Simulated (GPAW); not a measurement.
**MgSe (Fm-3m): the Se K absorption edge**

Aim: the near-edge shape at the Se K edge of MgSe (Fm-3m), and what the core hole does to it.

Program: GPAW 26.7.0. Level of theory: X-ray absorption from dipole matrix elements to empty bands, plane-wave PAW revPBE. Results are calculated unless marked as measured.

Report form: the programs' logs are mostly left out.

The database entry behind the starting cell differs from later determinations by our own check (0.1 to 0.3 % short, probably kX units), so it need not match the best structure at ambient conditions.

### 1. The starting structure

The structure is cubic, space group Fm-3m (No. 225). The conventional cell has a = 5.451 Å, b = 5.451 Å, c = 5.451 Å, α = 90.00°, β = 90.00°, γ = 90.00°. Nearest to Se lie 6 Mg at 2.73 Å. Nearest to Mg lie 6 Se at 2.73 Å. Farther neighbours and most contacts between anions are not listed.

Structure file:

```cif
data_structure
_symmetry_space_group_name_H-M 'Fm-3m'
_symmetry_Int_Tables_number 225
_cell_length_a 5.4510
_cell_length_b 5.4510
_cell_length_c 5.4510
_cell_angle_alpha 90.000
_cell_angle_beta 90.000
_cell_angle_gamma 90.000
_cell_volume 161.97
loop_
_atom_site_label
_atom_site_type_symbol
_atom_site_symmetry_multiplicity
_atom_site_Wyckoff_symbol
_atom_site_fract_x
_atom_site_fract_y
_atom_site_fract_z
_atom_site_occupancy
Se1 Se 4 b 0.50000 0.00000 0.00000 1
Mg1 Mg 4 a 0.00000 0.00000 0.00000 1
```

### 2. The field without a hole

The ground state comes first: it tells whether the system has a gap, which decides how the excited electron is treated.

The input, scf.py:

```python
import numpy as np
from ase import Atoms
from ase.parallel import parprint, paropen
from gpaw import GPAW, PW, FermiDirac, Mixer, MixerDif, setup_paths
from gpaw.test import gen
setup_paths.insert(0, '.')
gen('Se', name='nch1s', xcname='revPBE', corehole=(1, 0, 0), write_xml=True)
from gpaw.mpi import world
world.barrier()

atoms = Atoms('SeMg',
    cell=[[0, 2.7255, 2.7255],
     [2.7255, 0, 2.7255],
     [2.7255, 2.7255, 0]],
    scaled_positions=[[0.5, 0.5, 0.5],
     [0, 0, 0]],
    pbc=True)
atoms.calc = calc = GPAW(legacy_gpaw=True, mode=PW(430, force_complex_dtype=True), xc='revPBE', setups={0: 'nch1s'},
    kpts={'size': (8, 8, 8), 'gamma': True}, occupations=FermiDirac(0.05),
    charge=0, mixer=Mixer(0.1, 5, 50), maxiter=150,
    convergence={'density': 0.0001, 'eigenstates': 1e-6}, txt='scf.txt')
energy = atoms.get_potential_energy() + calc.get_reference_energy()
ef = calc.get_fermi_level()
out = dict(energy=energy, fermi=ef, forces=atoms.get_forces().tolist())
parprint(f'all-electron energy {energy:.4f} eV, Fermi level {ef:.4f} eV')
ev = np.array([[calc.get_eigenvalues(k, s) for k in range(len(calc.get_ibz_k_points()))] for s in range(calc.get_number_of_spins())])
out['homo'], out['lumo'], out['counts'] = ev[ev < ef].max(), ev[ev > ef].min(), sorted(set((ev < ef).sum((0, 2)).tolist()))
out['filled'] = (ev[:, 0] < ef).sum(1).tolist()
import json
with paropen('out.json', 'w') as f:
    json.dump(out, f)
```

Launch:

```
$ OMP_NUM_THREADS=1 mpirun -n 4 gpaw python scf.py
```

Run time: 5.2 s. Hardware: 4 MPI ranks of Intel Xeon Platinum 8488C (Sapphire Rapids), shared host; peak memory 0.17 GiB; 19 s of CPU time.

The mesh shows a gap of 1.94 eV, so the hole is first treated in a charged cell, without the excited electron.

### 3. Spectrum without a core hole, Se atom 1

Without a hole the spectrum is the empty density of states of the right symmetry on the absorber, weighted by matrix elements. It needs only the small cell and serves as the baseline. The data set with a hole of occupation 0 only carries the core orbital.

The absorber has 6 Mg at 2.73 Å (octahedral, site symmetry m-3m).

The input, xas.py:

```python
import numpy as np
from ase import Atoms
from ase.parallel import parprint, paropen
from gpaw import GPAW, PW, FermiDirac, Mixer, MixerDif, setup_paths
from gpaw.test import gen
setup_paths.insert(0, '.')
gen('Se', name='nch1s', xcname='revPBE', corehole=(1, 0, 0), write_xml=True)
from gpaw.mpi import world
world.barrier()

atoms = Atoms('SeMg',
    cell=[[0, 2.7255, 2.7255],
     [2.7255, 0, 2.7255],
     [2.7255, 2.7255, 0]],
    scaled_positions=[[0.5, 0.5, 0.5],
     [0, 0, 0]],
    pbc=True)
atoms.calc = calc = GPAW(legacy_gpaw=True, mode=PW(430, force_complex_dtype=True), xc='revPBE', setups={0: 'nch1s'},
    kpts={'size': (8, 8, 8), 'gamma': True}, occupations=FermiDirac(0.02),
    charge=0, mixer=Mixer(0.1, 5, 50), maxiter=150,
    convergence={'density': 0.0001, 'eigenstates': 1e-6}, txt='scf.txt')
energy = atoms.get_potential_energy() + calc.get_reference_energy()
ef = calc.get_fermi_level()
out = dict(energy=energy, fermi=ef, forces=atoms.get_forces().tolist())
parprint(f'all-electron energy {energy:.4f} eV, Fermi level {ef:.4f} eV')
ev = np.array([[calc.get_eigenvalues(k, s) for k in range(len(calc.get_ibz_k_points()))] for s in range(calc.get_number_of_spins())])
out['homo'], out['lumo'], out['counts'] = ev[ev < ef].max(), ev[ev > ef].min(), sorted(set((ev < ef).sum((0, 2)).tolist()))
out['filled'] = (ev[:, 0] < ef).sum(1).tolist()

from ase.units import Ha
from gpaw.xas import dipole_matrix_elements
nb = int(calc.get_number_of_electrons() / 2) + 27
top = nb
nscf = calc.fixed_density(kpts={'size': (6, 6, 6), 'gamma': True},
    convergence={'eigenstates': 1.0}, txt='nscf.txt')
nscf.diagonalize_full_hamiltonian(nbands=nb)
cell = atoms.cell.array
ops = [cell.T @ U.T @ np.linalg.inv(cell.T) for U in nscf.wfs.kd.symmetry.op_scc]
filled = [8]  # bands filled in the ground state, by spin
E = np.arange(-25, 34, 0.1)
fwhm = np.interp(E, [4, 25], [2.33, 3.5])
Y, X, zero, highest = 0, 0, 1e9, 1e9
for spin in range(nscf.get_number_of_spins()):
    wfs = nscf.wfs
    mine = wfs.bd.get_slice()  # this rank's bands
    A = dipole_matrix_elements(wfs.setups[0])
    eps = np.zeros((wfs.kd.nibzkpts, nb))
    d = np.zeros((3, A.shape[1], wfs.kd.nibzkpts, nb), complex)
    for kpt in wfs.kpt_u:
        if kpt.s == spin and 0 in kpt.P_ani:
            eps[kpt.k, mine] = kpt.eps_n * Ha
            d[:, :, kpt.k, mine] = (kpt.weight * wfs.nspins / 2) ** 0.5 * np.inner(A, kpt.P_ani[0])
    world.sum(eps)
    world.sum(d)
    T = np.einsum('amkn,bmkn->abkn', d, d.conj()).real
    T = sum(np.einsum('ai,ijkn,bj->abkn', R, T, R) for R in ops) / len(ops)
    empty = np.ones_like(eps, bool) & (np.arange(nb) >= filled[spin])
    zero, highest = min(zero, eps[empty].min()), min(highest, eps[:, top - 1].min())
    lines = [(eps, T, empty)] if spin == 0 else lines + [(eps, T, empty)]
for eps, T, empty in lines:
    f = np.einsum('aakn->akn', T).reshape(3, -1)
    x = eps.ravel() - zero
    w = np.interp(x, E, fwhm) / 2.35482
    g = np.exp(-0.5 * ((E[:, None] - x) / w) ** 2) / (w * (2 * np.pi) ** 0.5)
    Y = Y + (f * empty.ravel()) @ g.T
    X = X + (f * ~empty.ravel()) @ g.T
out.update(E=E.round(2).tolist(), xas=Y.tolist(), xes=X.tolist(), zero=zero, valid=highest - zero, nk=len(eps), nb=nb)
for i in range(0, len(E), 10):
    parprint(f'{E[i]:7.2f}', *(f'{v:10.3e}' for v in Y[:, i]))
import json
with paropen('out.json', 'w') as f:
    json.dump(out, f)
```

Launch:

```
$ OMP_NUM_THREADS=1 mpirun -n 4 gpaw python xas.py
```

Wall time 8.8 s (4 MPI ranks); peak memory 0.25 GiB; 34 s of CPU time.

The Se K spectrum, Se atom 1, no core hole (energy from the lowest empty level; intensity scaled to a mean of 1 over the first 20 eV):

```tsv
E (eV)	intensity
-2.00	0.00
-1.25	0.00
-0.50	0.02
0.25	0.06
1.00	0.17
1.75	0.37
2.50	0.62
3.25	0.83
4.00	0.98
4.75	1.06
5.50	1.22
6.25	1.54
7.00	1.78
7.75	1.68
8.50	1.43
9.25	1.27
10.00	1.22
10.75	1.12
11.50	0.97
12.25	0.82
13.00	0.71
13.75	0.64
14.50	0.66
15.25	0.85
16.00	1.13
16.75	1.34
17.50	1.34
18.25	1.16
19.00	0.91
19.75	0.74
20.50	0.69
21.25	0.73
22.00	0.79
22.75	0.82
23.50	0.79
24.25	0.71
25.00	0.63
25.75	0.60
26.50	0.63
27.25	0.72
28.00	0.83
28.75	0.92
29.50	0.96
30.25	0.93
31.00	0.86
31.75	0.76
```

Main maxima below 30 eV (height): 7.2 eV (1.78), 17.2 eV (1.37), 22.8 eV (0.82) and 29.6 eV (0.96). A K edge sees empty p states on the absorber.

The same matrix elements for filled bands give the Se K emission of Se atom 1 (ground-state approximation; energy from the lowest empty level, largest value 1):

```tsv
E (eV)	emission
-24.00	0.00
-23.25	0.00
-22.50	0.00
-21.75	0.00
-21.00	0.00
-20.25	0.00
-19.50	0.00
-18.75	0.00
-18.00	0.00
-17.25	0.00
-16.50	0.00
-15.75	0.00
-15.00	0.00
-14.25	0.00
-13.50	0.00
-12.75	0.00
-12.00	0.00
-11.25	0.00
-10.50	0.00
-9.75	0.00
-9.00	0.00
-8.25	0.03
-7.50	0.10
-6.75	0.26
-6.00	0.43
-5.25	0.59
-4.50	0.76
-3.75	0.95
-3.00	0.98
-2.25	0.73
-1.50	0.37
-0.75	0.12
0.00	0.02
0.75	0.00
1.50	0.00
2.25	0.00
3.00	0.00
```

Emission maxima: -3.2 eV (1.00).

### 4. Supercell without a hole, the energy reference

The photon energy needs a difference of total energies, so the cell and mesh of the coming hole run are first run without a hole.

Changes to scf.py since step 2:

```diff
@@ -10,11 +10,17 @@
 
-atoms = Atoms('SeMg',
-    cell=[[0, 2.7255, 2.7255],
-     [2.7255, 0, 2.7255],
-     [2.7255, 2.7255, 0]],
+atoms = Atoms('Se4Mg4',
+    cell=[[0, -5.451, 0],
+     [-5.451, 0, 0],
+     [0, 0, -5.451]],
     scaled_positions=[[0.5, 0.5, 0.5],
-     [0, 0, 0]],
+     [0, 0.5, 0],
+     [0.5, 0, 0],
+     [0, 0, 0.5],
+     [0, 0, 0],
+     [0.5, 0, 0.5],
+     [0, 0.5, 0.5],
+     [0.5, 0.5, 0]],
     pbc=True)
 atoms.calc = calc = GPAW(legacy_gpaw=True, mode=PW(430, force_complex_dtype=True), xc='revPBE', setups={0: 'nch1s'},
-    kpts={'size': (8, 8, 8), 'gamma': True}, occupations=FermiDirac(0.05),
+    kpts={'size': (4, 4, 4), 'gamma': True}, occupations=FermiDirac(0.02),
     charge=0, mixer=Mixer(0.1, 5, 50), maxiter=150,
```

Launch:

```
$ OMP_NUM_THREADS=1 mpirun -n 4 gpaw python scf.py
```

Wall time 9.9 s (4 MPI ranks); peak memory 0.19 GiB; 38 s of CPU time.

Reference energy: -286268.085 eV with the cores included.

### 5. Spectrum with FCH, Se atom 1

The holes are 5.5 Å apart. In GPAW the data set carries the hole's charge, so charge=0 means a charged cell and charge=-1 a neutral one. The excited electron is left out and a uniform background balances the charge. After the field has converged, empty bands are computed with the density fixed and the dipole matrix elements are summed.

Changes to xas.py since step 3:

```diff
@@ -6,3 +6,3 @@
 setup_paths.insert(0, '.')
-gen('Se', name='nch1s', xcname='revPBE', corehole=(1, 0, 0), write_xml=True)
+gen('Se', name='fch1s', xcname='revPBE', corehole=(1, 0, 1), write_xml=True)
 from gpaw.mpi import world
@@ -10,11 +10,17 @@
 
-atoms = Atoms('SeMg',
-    cell=[[0, 2.7255, 2.7255],
-     [2.7255, 0, 2.7255],
-     [2.7255, 2.7255, 0]],
+atoms = Atoms('Se4Mg4',
+    cell=[[0, -5.451, 0],
+     [-5.451, 0, 0],
+     [0, 0, -5.451]],
     scaled_positions=[[0.5, 0.5, 0.5],
-     [0, 0, 0]],
+     [0, 0.5, 0],
+     [0.5, 0, 0],
+     [0, 0, 0.5],
+     [0, 0, 0],
+     [0.5, 0, 0.5],
+     [0, 0.5, 0.5],
+     [0.5, 0.5, 0]],
     pbc=True)
-atoms.calc = calc = GPAW(legacy_gpaw=True, mode=PW(430, force_complex_dtype=True), xc='revPBE', setups={0: 'nch1s'},
-    kpts={'size': (8, 8, 8), 'gamma': True}, occupations=FermiDirac(0.02),
+atoms.calc = calc = GPAW(legacy_gpaw=True, mode=PW(430, force_complex_dtype=True), xc='revPBE', setups={0: 'fch1s'},
+    kpts={'size': (4, 4, 4), 'gamma': True}, occupations=FermiDirac(0.02),
     charge=0, mixer=Mixer(0.1, 5, 50), maxiter=150,
@@ -31,11 +37,10 @@
 from gpaw.xas import dipole_matrix_elements
-nb = int(calc.get_number_of_electrons() / 2) + 27
-top = nb
-nscf = calc.fixed_density(kpts={'size': (6, 6, 6), 'gamma': True},
-    convergence={'eigenstates': 1.0}, txt='nscf.txt')
-nscf.diagonalize_full_hamiltonian(nbands=nb)
+nb = int(calc.get_number_of_electrons() / 2) + 99
+top, nb = nb, nb + 8 + nb // 12
+nscf = calc.fixed_density(kpts={'size': (4, 4, 4), 'gamma': True}, nbands=nb,
+    convergence={'bands': top, 'eigenstates': 5e-3}, maxiter=60, txt='nscf.txt')
 cell = atoms.cell.array
 ops = [cell.T @ U.T @ np.linalg.inv(cell.T) for U in nscf.wfs.kd.symmetry.op_scc]
-filled = [8]  # bands filled in the ground state, by spin
-E = np.arange(-25, 34, 0.1)
+filled = [32]  # bands filled in the ground state, by spin
+E = np.arange(-6, 34, 0.1)
 fwhm = np.interp(E, [4, 25], [2.33, 3.5])
```

Launch:

```
$ OMP_NUM_THREADS=1 mpirun -n 4 gpaw python xas.py
```

Wall time 24 s (4 MPI ranks); peak memory 0.24 GiB.

The Se K spectrum, Se atom 1, full core hole (charged cell) (energy from the lowest empty level; intensity scaled to a mean of 1 over the first 20 eV):

```tsv
E (eV)	intensity
-2.0	0.00
-1.0	0.01
0.0	0.08
1.0	0.27
2.0	0.59
3.0	0.89
4.0	1.15
5.0	1.46
6.0	1.73
7.0	1.77
8.0	1.49
9.0	1.14
10.0	0.89
11.0	0.73
12.0	0.65
13.0	0.68
14.0	0.86
15.0	1.09
16.0	1.16
17.0	1.07
18.0	0.96
19.0	0.86
20.0	0.76
21.0	0.73
22.0	0.74
23.0	0.73
24.0	0.72
25.0	0.75
26.0	0.80
27.0	0.83
28.0	0.86
29.0	0.90
```

Main maxima below 28 eV (height): 6.6 eV (1.79) and 15.8 eV (1.17). 

### 6. Reference energy of the cell

The cell and mesh change for the next run, so it gets a reference energy of its own.

Changes to scf.py since step 4:

```diff
@@ -10,17 +10,11 @@
 
-atoms = Atoms('Se4Mg4',
-    cell=[[0, -5.451, 0],
-     [-5.451, 0, 0],
-     [0, 0, -5.451]],
+atoms = Atoms('SeMg',
+    cell=[[0, 2.7255, 2.7255],
+     [2.7255, 0, 2.7255],
+     [2.7255, 2.7255, 0]],
     scaled_positions=[[0.5, 0.5, 0.5],
-     [0, 0.5, 0],
-     [0.5, 0, 0],
-     [0, 0, 0.5],
-     [0, 0, 0],
-     [0.5, 0, 0.5],
-     [0, 0.5, 0.5],
-     [0.5, 0.5, 0]],
+     [0, 0, 0]],
     pbc=True)
 atoms.calc = calc = GPAW(legacy_gpaw=True, mode=PW(430, force_complex_dtype=True), xc='revPBE', setups={0: 'nch1s'},
-    kpts={'size': (4, 4, 4), 'gamma': True}, occupations=FermiDirac(0.02),
+    kpts={'size': (6, 6, 6), 'gamma': True}, occupations=FermiDirac(0.02),
     charge=0, mixer=Mixer(0.1, 5, 50), maxiter=150,
```

Launch:

```
$ OMP_NUM_THREADS=1 mpirun -n 4 gpaw python scf.py
```

Elapsed: 4.4 s, on 4 MPI ranks; peak memory 0.17 GiB; 16 s of CPU time.

### 7. Spectrum with FCH, Se atom 1

A smaller cell brings the holes closer; here they are 3.9 Å apart.

Changed against the first core-hole run: supercell atoms from 8 to 2; the field's mesh follows (4×4×4 to 6×6×6).

Changes to xas.py since step 5:

```diff
@@ -10,17 +10,11 @@
 
-atoms = Atoms('Se4Mg4',
-    cell=[[0, -5.451, 0],
-     [-5.451, 0, 0],
-     [0, 0, -5.451]],
+atoms = Atoms('SeMg',
+    cell=[[0, 2.7255, 2.7255],
+     [2.7255, 0, 2.7255],
+     [2.7255, 2.7255, 0]],
     scaled_positions=[[0.5, 0.5, 0.5],
-     [0, 0.5, 0],
-     [0.5, 0, 0],
-     [0, 0, 0.5],
-     [0, 0, 0],
-     [0.5, 0, 0.5],
-     [0, 0.5, 0.5],
-     [0.5, 0.5, 0]],
+     [0, 0, 0]],
     pbc=True)
 atoms.calc = calc = GPAW(legacy_gpaw=True, mode=PW(430, force_complex_dtype=True), xc='revPBE', setups={0: 'fch1s'},
-    kpts={'size': (4, 4, 4), 'gamma': True}, occupations=FermiDirac(0.02),
+    kpts={'size': (6, 6, 6), 'gamma': True}, occupations=FermiDirac(0.02),
     charge=0, mixer=Mixer(0.1, 5, 50), maxiter=150,
@@ -37,9 +31,10 @@
 from gpaw.xas import dipole_matrix_elements
-nb = int(calc.get_number_of_electrons() / 2) + 99
-top, nb = nb, nb + 8 + nb // 12
-nscf = calc.fixed_density(kpts={'size': (4, 4, 4), 'gamma': True}, nbands=nb,
-    convergence={'bands': top, 'eigenstates': 5e-3}, maxiter=60, txt='nscf.txt')
+nb = int(calc.get_number_of_electrons() / 2) + 27
+top = nb
+nscf = calc.fixed_density(kpts={'size': (6, 6, 6), 'gamma': True},
+    convergence={'eigenstates': 1.0}, txt='nscf.txt')
+nscf.diagonalize_full_hamiltonian(nbands=nb)
 cell = atoms.cell.array
 ops = [cell.T @ U.T @ np.linalg.inv(cell.T) for U in nscf.wfs.kd.symmetry.op_scc]
-filled = [32]  # bands filled in the ground state, by spin
+filled = [8]  # bands filled in the ground state, by spin
 E = np.arange(-6, 34, 0.1)
```

Launch:

```
$ OMP_NUM_THREADS=1 mpirun -n 4 gpaw python xas.py
```

Wall time 8.2 s (4 MPI ranks); peak memory 0.25 GiB.

These settings depart from the first run's and aren't meant as converged.

The scaled spectrum changes by 12 % r.m.s. The highest intensity below 24 eV goes from 6.6 eV (1.79) to 6.2 eV (1.92).

```tsv
E (eV)	first run	this run
-2.0	0.00	0.00
-0.5	0.03	0.03
1.0	0.27	0.31
2.5	0.75	0.77
4.0	1.15	1.12
5.5	1.61	1.76
7.0	1.77	1.64
8.5	1.31	1.00
10.0	0.89	0.87
11.5	0.68	0.76
13.0	0.68	0.71
14.5	0.98	0.88
16.0	1.16	1.39
17.5	1.01	1.18
19.0	0.86	0.75
20.5	0.73	0.73
22.0	0.74	0.80
23.5	0.72	0.74
25.0	0.75	0.65
26.5	0.82	0.73
28.0	0.86	0.90
```

(Part 1 of 2 ends here.)

[Logs are printed without paths, hosts, clocks, repeated set-up lines and the standing remarks that a program may print on its own settings, such as how far it seeks lower states.]

[Hosts, paths, dates, database ids (printed as entryN), source tags and the programs' standing remarks are cut or masked in the printed files.]

[Lists of maxima count a maximum above −3 eV only where it reaches 4 % of the highest in the window and stands out from its surroundings by 2 % of it (1.5 % where it reaches 55 %); shoulders and weaker maxima are passed over, and of the rest the first, up to two pre-edge ones and the few strongest are named.]
